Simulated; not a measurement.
# The vacancy V_K in KCl (Fm-3m) at charge −1

Aim: the structure, spin and electronic states of V_K in KCl (Fm-3m) with charge −1. The model is a cell of 54 host atoms with 1 K taken out.

Main program and level: unnamed code; plane-wave PAW DFT, PBEsol; relaxation and single points of a defect supercell at fixed charge in a uniform background.

**1. Starting point**

The cell holds 53 atoms: 26 K and 27 Cl. Its edges and angles: a = 13.243 Å, b = 13.243 Å, c = 13.243 Å, α = 60.0°, β = 60.0°, γ = 60.0°. It derives from KCl (space group Fm-3m). Nearest the centre at fractional (0.667, 0.667, 0.333): Cl28 at 3.12 Å, Cl44 at 3.12 Å, Cl32 at 3.12 Å, Cl46 at 3.12 Å, Cl34 at 3.12 Å, Cl50 at 3.12 Å, K45 at 4.41 Å, K9 at 4.41 Å. The cell carries charge −1.

Known beforehand: the electronic dielectric constant, 2.38, and the static one, 5.25, from a response run on this crystal (DFPT, PBEsol) at that run's own cell.

The cell's shortest repeat is 13.2 Å.

**2. Relaxing the atoms, PBEsol**

Each atom starts 0.05 Å or so off its site in a random direction: a symmetric start keeps its symmetry, and would miss off-centre moves and Jahn–Teller distortions. Forces are taken at one point at (¼, ¼, ¼). The cell holds 1 electron more than the neutral one, with a uniform background that keeps it neutral on the whole.

Input file qm1.relax/input.yaml:

```yaml
crystal:
  lattice:
    - [0.0, 9.36444517, 9.36444517]
    - [9.36444517, 0.0, 9.36444517]
    - [9.36444517, 9.36444517, 0.0]
  atoms:
    - { symbol: K, position: [0.0, 0.0, 0.0] }
    - { symbol: Cl, position: [0.16666667, 0.16666667, 0.16666667] }
    - { symbol: K, position: [0.0, 0.0, 0.33333333] }
    - { symbol: Cl, position: [0.16666667, 0.16666667, 0.5] }
    - { symbol: K, position: [0.0, 0.0, 0.66666667] }
    - { symbol: Cl, position: [0.16666667, 0.16666667, 0.83333333] }
    - { symbol: K, position: [0.0, 0.33333333, 0.0] }
    - { symbol: Cl, position: [0.16666667, 0.5, 0.16666667] }
    - { symbol: K, position: [0.0, 0.33333333, 0.33333333] }
    - { symbol: Cl, position: [0.16666667, 0.5, 0.5] }
    - { symbol: K, position: [0.0, 0.33333333, 0.66666667] }
    - { symbol: Cl, position: [0.16666667, 0.5, 0.83333333] }
    - { symbol: K, position: [0.0, 0.66666667, 0.0] }
    - { symbol: Cl, position: [0.16666667, 0.83333333, 0.16666667] }
    - { symbol: K, position: [0.0, 0.66666667, 0.33333333] }
    - { symbol: Cl, position: [0.16666667, 0.83333333, 0.5] }
    - { symbol: K, position: [0.0, 0.66666667, 0.66666667] }
    - { symbol: Cl, position: [0.16666667, 0.83333333, 0.83333333] }
    - { symbol: K, position: [0.33333333, 0.0, 0.0] }
    - { symbol: Cl, position: [0.5, 0.16666667, 0.16666667] }
    - { symbol: K, position: [0.33333333, 0.0, 0.33333333] }
    - { symbol: Cl, position: [0.5, 0.16666667, 0.5] }
    - { symbol: K, position: [0.33333333, 0.0, 0.66666667] }
    - { symbol: Cl, position: [0.5, 0.16666667, 0.83333333] }
    - { symbol: K, position: [0.33333333, 0.33333333, 0.0] }
    - { symbol: Cl, position: [0.5, 0.5, 0.16666667] }
    - { symbol: K, position: [0.33333333, 0.33333333, 0.33333333] }
    - { symbol: Cl, position: [0.5, 0.5, 0.5] }
    - { symbol: K, position: [0.33333333, 0.33333333, 0.66666667] }
    - { symbol: Cl, position: [0.5, 0.5, 0.83333333] }
    - { symbol: K, position: [0.33333333, 0.66666667, 0.0] }
    - { symbol: Cl, position: [0.5, 0.83333333, 0.16666667] }
    - { symbol: K, position: [0.33333333, 0.66666667, 0.33333333] }
    - { symbol: Cl, position: [0.5, 0.83333333, 0.5] }
    - { symbol: K, position: [0.33333333, 0.66666667, 0.66666667] }
    - { symbol: Cl, position: [0.5, 0.83333333, 0.83333333] }
    - { symbol: K, position: [0.66666667, 0.0, 0.0] }
    - { symbol: Cl, position: [0.83333333, 0.16666667, 0.16666667] }
    - { symbol: K, position: [0.66666667, 0.0, 0.33333333] }
    - { symbol: Cl, position: [0.83333333, 0.16666667, 0.5] }
    - { symbol: K, position: [0.66666667, 0.0, 0.66666667] }
    - { symbol: Cl, position: [0.83333333, 0.16666667, 0.83333333] }
    - { symbol: K, position: [0.66666667, 0.33333333, 0.0] }
    - { symbol: Cl, position: [0.83333333, 0.5, 0.16666667] }
    - { symbol: K, position: [0.66666667, 0.33333333, 0.33333333] }
    - { symbol: Cl, position: [0.83333333, 0.5, 0.5] }
    - { symbol: K, position: [0.66666667, 0.33333333, 0.66666667] }
    - { symbol: Cl, position: [0.83333333, 0.5, 0.83333333] }
    - { symbol: K, position: [0.66666667, 0.66666667, 0.0] }
    - { symbol: Cl, position: [0.83333333, 0.83333333, 0.16666667] }
    - { symbol: Cl, position: [0.83333333, 0.83333333, 0.5] }
    - { symbol: K, position: [0.66666667, 0.66666667, 0.66666667] }
    - { symbol: Cl, position: [0.83333333, 0.83333333, 0.83333333] }
  host:
    repeats: [3, 3, 3]
    atoms:
      - { symbol: K, position: [0.0, 0.0, 0.0] }
      - { symbol: Cl, position: [0.5, 0.5, 0.5] }
total_charge: -1
basis:
  ecutwfc: 420
  xc_grid: 2
hamiltonian:
  xc: pbesol
kpoints:
  mp_grid: { grid: [1, 1, 1], shift: [0.25, 0.25, 0.25] }
scf:
  occupations: { method: fixed }
  max_iter: 80
output:
  forces: true
  charged_corrections:
    epsilon: 2.38
    static_epsilon: 5.25
    defect_position: [0.666667, 0.666667, 0.333333]
relax:
  f_tol: 0.02
  max_steps: 80
  random_displacement: { amplitude: 0.05, seed: 2326 }
checkpoint:
  write: "../qm1.relax.run"
  compress: false
  write_wavefunctions: true
  write_every: 100000
```

Run with:

```sh
$ dft run input.yaml --threads 4 --pin off --max-ram 14131MiB --backend cpu --events-out ev --progress --plain --runs-dir out
```

Numbers of over 12 decimals in the logs are rounded to 6 here.

The log of the run:

```text
[... repeated set-up lines and file paths are left out, and long positions are rounded to six places ...]
Engine: dft, aarch64-unknown-linux-gnu
Pseudopotentials: kind: paw
Pseudopotential: K, paw, valence charge 9, recommended cutoff 420 eV (normal), K.paw
Pseudopotential: Cl, paw, valence charge 7, recommended cutoff 420 eV (normal), Cl.paw
Functional definition: PBEsol
  exchange = pbesol_x
  correlation = pbesol_c
Crystal: 53 atoms, lattice volume = 1642.389 Å³
Basis set: ecut = 420 eV, 32143 PW (Γ), exchange–correlation on 180×180×180 points (8 copies of the dense FFT grid, shifted against one another)
Bands: 265, of which v1, the nominal top of the filled ones, is band 212 counted from 1 (211 counted from 0)
Symmetry: 1 space group operations
k-points: 1
Non-local potential: K, projectors of the file, l = 0: 3, l = 1: 2, l = 2: 2
Non-local potential: Cl, projectors of the file, l = 0: 2, l = 1: 2, l = 2: 2
PAW form: soft (Blöchl's): semilocal exchange-correlation on the pseudo side does not see the compensation charge
PAW frozen core: K, regenerated for the run's functional, and the local potential with it (the file was generated under x = pbe(κ = 0.804, μ = 0.219515), c = pbe(β = 0.066725))
PAW frozen core: Cl, regenerated for the run's functional, and the local potential with it (the file was generated under x = pbe(κ = 0.804, μ = 0.219515), c = pbe(β = 0.066725))
PAW one-centre angular grid: K, 110 points (default); XC on 64 Gauss nodes
PAW one-centre angular grid: Cl, 110 points (default); XC on 64 Gauss nodes
Initial density: superposition of atomic densities (neutral atoms scaled as one to the charged cell's electrons: chi_scale 0, normalization atom), corrected by the library's trained network
Initial wavefunctions: pseudopotential atomic-orbital guess
Functional: x = pbesol(κ = 0.804, μ = 0.123457), c = pbesol(β = 0.046)
SCF iter   1: F=—  HF=-68157.583694 eV  |F-HF|=—  |Δ(HF+E_count)|=         —  Δρ=4.98e-3  dr2=5.22e-1  ethr=1.77e-3  ⟨swp⟩=6.0  Hψ=757  notcnv=0  defer=51
preconditioner: auto → Resta (q_TF=auto, 2.177 Å⁻¹)  ε∞=2.5  [insulator: Δε(μ)=4.827 eV  Ē_g=14.344 eV  n_scr=282 (ndim 8)  ℏωp=17.7 eV  f_vac=0.096  ε∞_Penn≈2.5]
SCF iter   2: F=—  HF=-68157.364921 eV  |F-HF|=—  |Δ(HF+E_count)|=   2.19e-1  Δρ=1.65e-3  dr2=6.20e-2  ethr=1.23e-4  ⟨swp⟩=4.0  Hψ=435  notcnv=0  defer=51
SCF iter   3: F=—  HF=-68157.350043 eV  |F-HF|=—  |Δ(HF+E_count)|=   1.49e-2  Δρ=4.86e-4  dr2=4.46e-3  ethr=1.46e-5  ⟨swp⟩=4.0  Hψ=433  notcnv=0  defer=51
SCF iter   4: F=—  HF=-68157.348772 eV  |F-HF|=—  |Δ(HF+E_count)|=   1.27e-3  Δρ=8.58e-5  dr2=1.37e-4  ethr=1.05e-6  ⟨swp⟩=3.0  Hψ=474  notcnv=0  defer=51
SCF iter   5: F=—  HF=-68157.348980 eV  |F-HF|=—  |Δ(HF+E_count)|=   2.08e-4  Δρ=2.84e-5  dr2=1.32e-5  ethr=3.23e-8  ⟨swp⟩=2.0  Hψ=429  notcnv=0  defer=51
SCF iter   6: F=-68157.349011 eV  HF=-68157.349008 eV  |F-HF|=2.75e-6  |Δ(HF+E_count)|=   2.81e-5  Δρ=6.88e-6  dr2=1.48e-6  ethr=2.36e-9  ⟨swp⟩=4.0  Hψ=685  notcnv=0
SCF 1 converged in 6 iterations: F = -68157.349011 eV  dr2 = 1.48e-6
  greatest PAW one-centre occupation: 0.987 electrons in one spin orbital (limit 2), on the K atom at site 48 (counted from 0), in its partial waves of l = 0
relax step   1: F+E_penalty+E_count = -68157.34901097 eV  Δ(F+E_penalty+E_count) = +0.000e0 eV  max|allowed force component| = 3.970e-1 eV/Å  Δτ_max = 0.0000 Å  (6 SCF iters, dr2 threshold 1.00e-5 eV, accepted)
[... the SCF cycles and remarks between the steps are left out from here to the last step ...]
relax step   2: F+E_penalty+E_count = -68157.75418005 eV  Δ(F+E_penalty+E_count) = -4.052e-1 eV  max|allowed force component| = 6.299e-2 eV/Å  Δτ_max = 0.1941 Å  (6 SCF iters, dr2 threshold 9.85e-6 eV, accepted)
SCF iter   1: F=—  HF=-68157.787413 eV  |F-HF|=—  |Δ(HF+E_count)|=         —  Δρ=1.09e-3  dr2=2.58e-2  ethr=1.23e-4  ⟨swp⟩=5.0  Hψ=785  notcnv=0  defer=51
SCF iter   2: F=—  HF=-68157.779977 eV  |F-HF|=—  |Δ(HF+E_count)|=   7.44e-3  Δρ=4.27e-4  dr2=3.80e-3  ethr=6.09e-6  ⟨swp⟩=3.0  Hψ=433  notcnv=0  defer=51
SCF iter   3: F=—  HF=-68157.779088 eV  |F-HF|=—  |Δ(HF+E_count)|=   8.89e-4  Δρ=1.22e-4  dr2=1.91e-4  ethr=8.96e-7  ⟨swp⟩=2.0  Hψ=377  notcnv=0  defer=51
SCF iter   4: F=—  HF=-68157.779098 eV  |F-HF|=—  |Δ(HF+E_count)|=   9.67e-6  Δρ=2.29e-5  dr2=1.32e-5  ethr=4.50e-8  ⟨swp⟩=3.0  Hψ=431  notcnv=0  defer=51
SCF iter   5: F=—  HF=-68157.776183 eV  |F-HF|=—  |Δ(HF+E_count)|=   2.91e-3  Δρ=6.19e-6  dr2=7.08e-7  ethr=3.11e-9  ⟨swp⟩=2.0  Hψ=424  notcnv=0  defer=51
SCF iter   6: F=-68157.776185 eV  HF=-68157.776185 eV  |F-HF|=7.83e-9  |Δ(HF+E_count)|=   1.15e-6  Δρ=1.84e-6  dr2=7.64e-8  ethr=2.36e-11  ⟨swp⟩=4.0  Hψ=774  notcnv=0
SCF 3 converged in 6 iterations: F = -68157.776185 eV  dr2 = 7.64e-8
relax step   3: F+E_penalty+E_count = -68157.77618460 eV  Δ(F+E_penalty+E_count) = -2.200e-2 eV  max|allowed force component| = 3.598e-3 eV/Å  Δτ_max = 0.0392 Å  (6 SCF iters, accepted)
NSCF: frozen V_eff on 1 k-points
the search or the solves at the SCF's close seem to have found levels that the self-consistency loop had missed (the run counts 1). By its estimate they hold under 1e-12 electrons; where the run keeps them, the occupations were computed again with them
SCF converged after 6 iterations
Free energy (F): -68157.776185 eV
Harris-Foulkes:  -68157.776185 eV  (|F-HF|=7.83e-9)
Internal energy: -68157.776185 eV  (E = F + TS)
E sigma→0 (E₀):  -68157.776185 eV
Fermi energy:    0.895265 eV
--- Per-component energies (eV) ---
  E_band       = -3455.641860
  E_kinetic    = 10972.294742
  E_local      = -22428.248715  (includes V_loc(G=0)·N_el)
  E_nonlocal   = 1132.998413
  E_hartree    = 7560.627013
  E_xc         = -6353.979792
  E_vxc        = -7561.298975  (∫ρ·V_xc dr)
  E_paw        = -37137.137988  (= ΣΔE_a)
  E_vpaw       = -692.639902  (= ΣTr[D̂ρ^β])
  E_aug_tail   = 0.002437  (compensation charges beyond the density's cutoff)
  E_ewald      = -21909.254976
  E_core_change = 4.922681  (= ΣΔE_core)
  E_smearing   = -0.000000  (= −TS)
  E_closure    = -0.000000  (closes the sum)
  E_deformation_potential = -9.922541  (in the stress; not in F)
  Σ components = -68157.776185   (vs F -68157.776185, Δ=0.00e0)
--- Forces (eV/Å), atoms counted from 1 ---
  atom   1  K     -0.00014198     0.00022139    -0.00270847
  atom   2  Cl     0.00085645    -0.00139100    -0.00227044
  [... 12 atoms left out ...]
  atom  15  K      0.00015606    -0.00035240     0.00035562
  [... 12 atoms left out ...]
  atom  28  Cl     0.00065682    -0.00027134     0.00065091
  [... 3 atoms left out ...]
  atom  32  Cl    -0.00111084     0.00109820     0.00198961
  atom  33  K      0.00218648    -0.00011497    -0.00135840
  atom  34  Cl     0.00049418     0.00201246     0.00310380
  atom  35  K      0.00001523     0.00195360    -0.00058354
  [... 3 atoms left out ...]
  atom  39  K     -0.00019660    -0.00083619    -0.00216246
  [... 4 atoms left out ...]
  atom  44  Cl    -0.00180542     0.00014082    -0.00111958
  [... 1 atom left out ...]
  atom  46  Cl    -0.00290821    -0.00094800     0.00205147
  [... 3 atoms left out ...]
  atom  50  Cl    -0.00167891     0.00065161     0.00219426
  [... 3 atoms left out ...]
  max |Σ_I F_I| component: 1.55e-4 eV/Å
--- Charged-cell corrections in eV (Makov–Payne, q = -1.000 e, ε = 5.250) ---
  F (periodic)     = -68157.776185  (uncorrected; the corrections below are reported, never added to it)
  E_corr1          = +0.335720  (monopole, q²α_M/2εL)
  F Makov-Payne    = -68157.440465  (F + E_corr1; no measured alignment; for a localised charge, not one spread in a band: unchecked)
  no potential alignment in this run, which stands beside a crystal: run the host's input off dft write-host-input, and read the two finished runs by dft place-levels (neither reads a slab, a wire or a sheet, whose cell leaves a vacuum)
--- Band table (eV) ---
  k-point 0: bands = ["-26.3196", "-26.3186", "-26.3161", "-26.3155", [... 257 left out ...] "9.2063", "9.2789", "9.2992", "9.2998"]
--- Relaxed structure (3 steps of the walk, 3 accepted, 0 SCFs on fresh bases) ---
  F+E_penalty+E_count = -68157.77618460 eV   max|allowed force component| = 3.598e-3 eV/Å
  atoms:
    - { symbol: K, position: [0.001524, 0.001512, -0.001000] }
    - { symbol: Cl, position: [0.166754, 0.166746, 0.168121] }
    [... 12 atoms left out ...]
    - { symbol: K, position: [-0.006222, 0.666724, 0.333913] }
    [... 12 atoms left out ...]
    - { symbol: Cl, position: [0.490737, 0.490713, 0.509710] }
    [... 3 atoms left out ...]
    - { symbol: Cl, position: [0.490535, 0.842670, 0.157931] }
    - { symbol: K, position: [0.339514, 0.666660, 0.333759] }
    - { symbol: Cl, position: [0.490544, 0.842633, 0.509753] }
    - { symbol: K, position: [0.339345, 0.666745, 0.661009] }
    [... 3 atoms left out ...]
    - { symbol: K, position: [0.666625, -0.006060, 0.333911] }
    [... 4 atoms left out ...]
    - { symbol: Cl, position: [0.842299, 0.490768, 0.158132] }
    [... 1 atom left out ...]
    - { symbol: Cl, position: [0.842417, 0.490813, 0.510003] }
    [... 3 atoms left out ...]
    - { symbol: Cl, position: [0.842379, 0.842635, 0.158079] }
    [... 3 atoms left out ...]
```

Run time: 55 s. Hardware: 4 threads of Arm Neoverse V2, shared host; peak memory 2.5 GiB.

The steps of the relaxation:

```csv
step,energy less that of the first step (eV),largest force component (eV/Å)
1,0.0000,0.3970
2,-0.4052,0.0630
3,-0.4272,0.0036
```

The atoms that moved most (Å, from the sites as typed, ahead of the random displacement, the mean shift of all atoms taken out):

```csv
atom,dx,dy,dz,length
Cl32,0.000,-0.175,0.000,0.175
Cl46,0.002,0.174,0.000,0.174
Cl34,0.173,-0.002,-0.001,0.173
Cl28,-0.001,0.000,-0.173,0.173
Cl50,0.001,0.000,0.173,0.173
Cl44,-0.172,0.000,-0.002,0.172
K13,0.058,-0.001,-0.059,0.083
K33,-0.001,0.058,0.059,0.082
```

The largest force component ends at 0.0036 eV/Å, within the tolerance of 0.02 eV/Å. The energy fell by 0.43 eV, counted from the randomly displaced start.

Neighbours of the ideal centre at the end:

```csv
atom,distance (Å)
Cl44,3.288
Cl32,3.292
Cl50,3.293
Cl28,3.295
Cl34,3.300
Cl46,3.300
K49,4.327
K13,4.327
K33,4.330
K37,4.330
K9,4.332
K45,4.334
K21,4.335
K47,4.336
K15,4.336
K35,4.337
```

(Part 1 of 2 ends here.)

[Logs are printed without paths, hosts, clocks, repeated set-up lines and the standing remarks that a program may print on its own settings, such as how far it seeks lower states.]

[Hosts, paths, dates, database ids (printed as entryN), source tags and the programs' standing remarks are cut or masked in the printed files.]

[A defect's name tells the site on which it was built; relaxed atoms can leave that site.]

[For some hosts the program warned that the k-mesh of the response run may be too coarse for force constants and the static dielectric constant; such warnings are not shown here.]
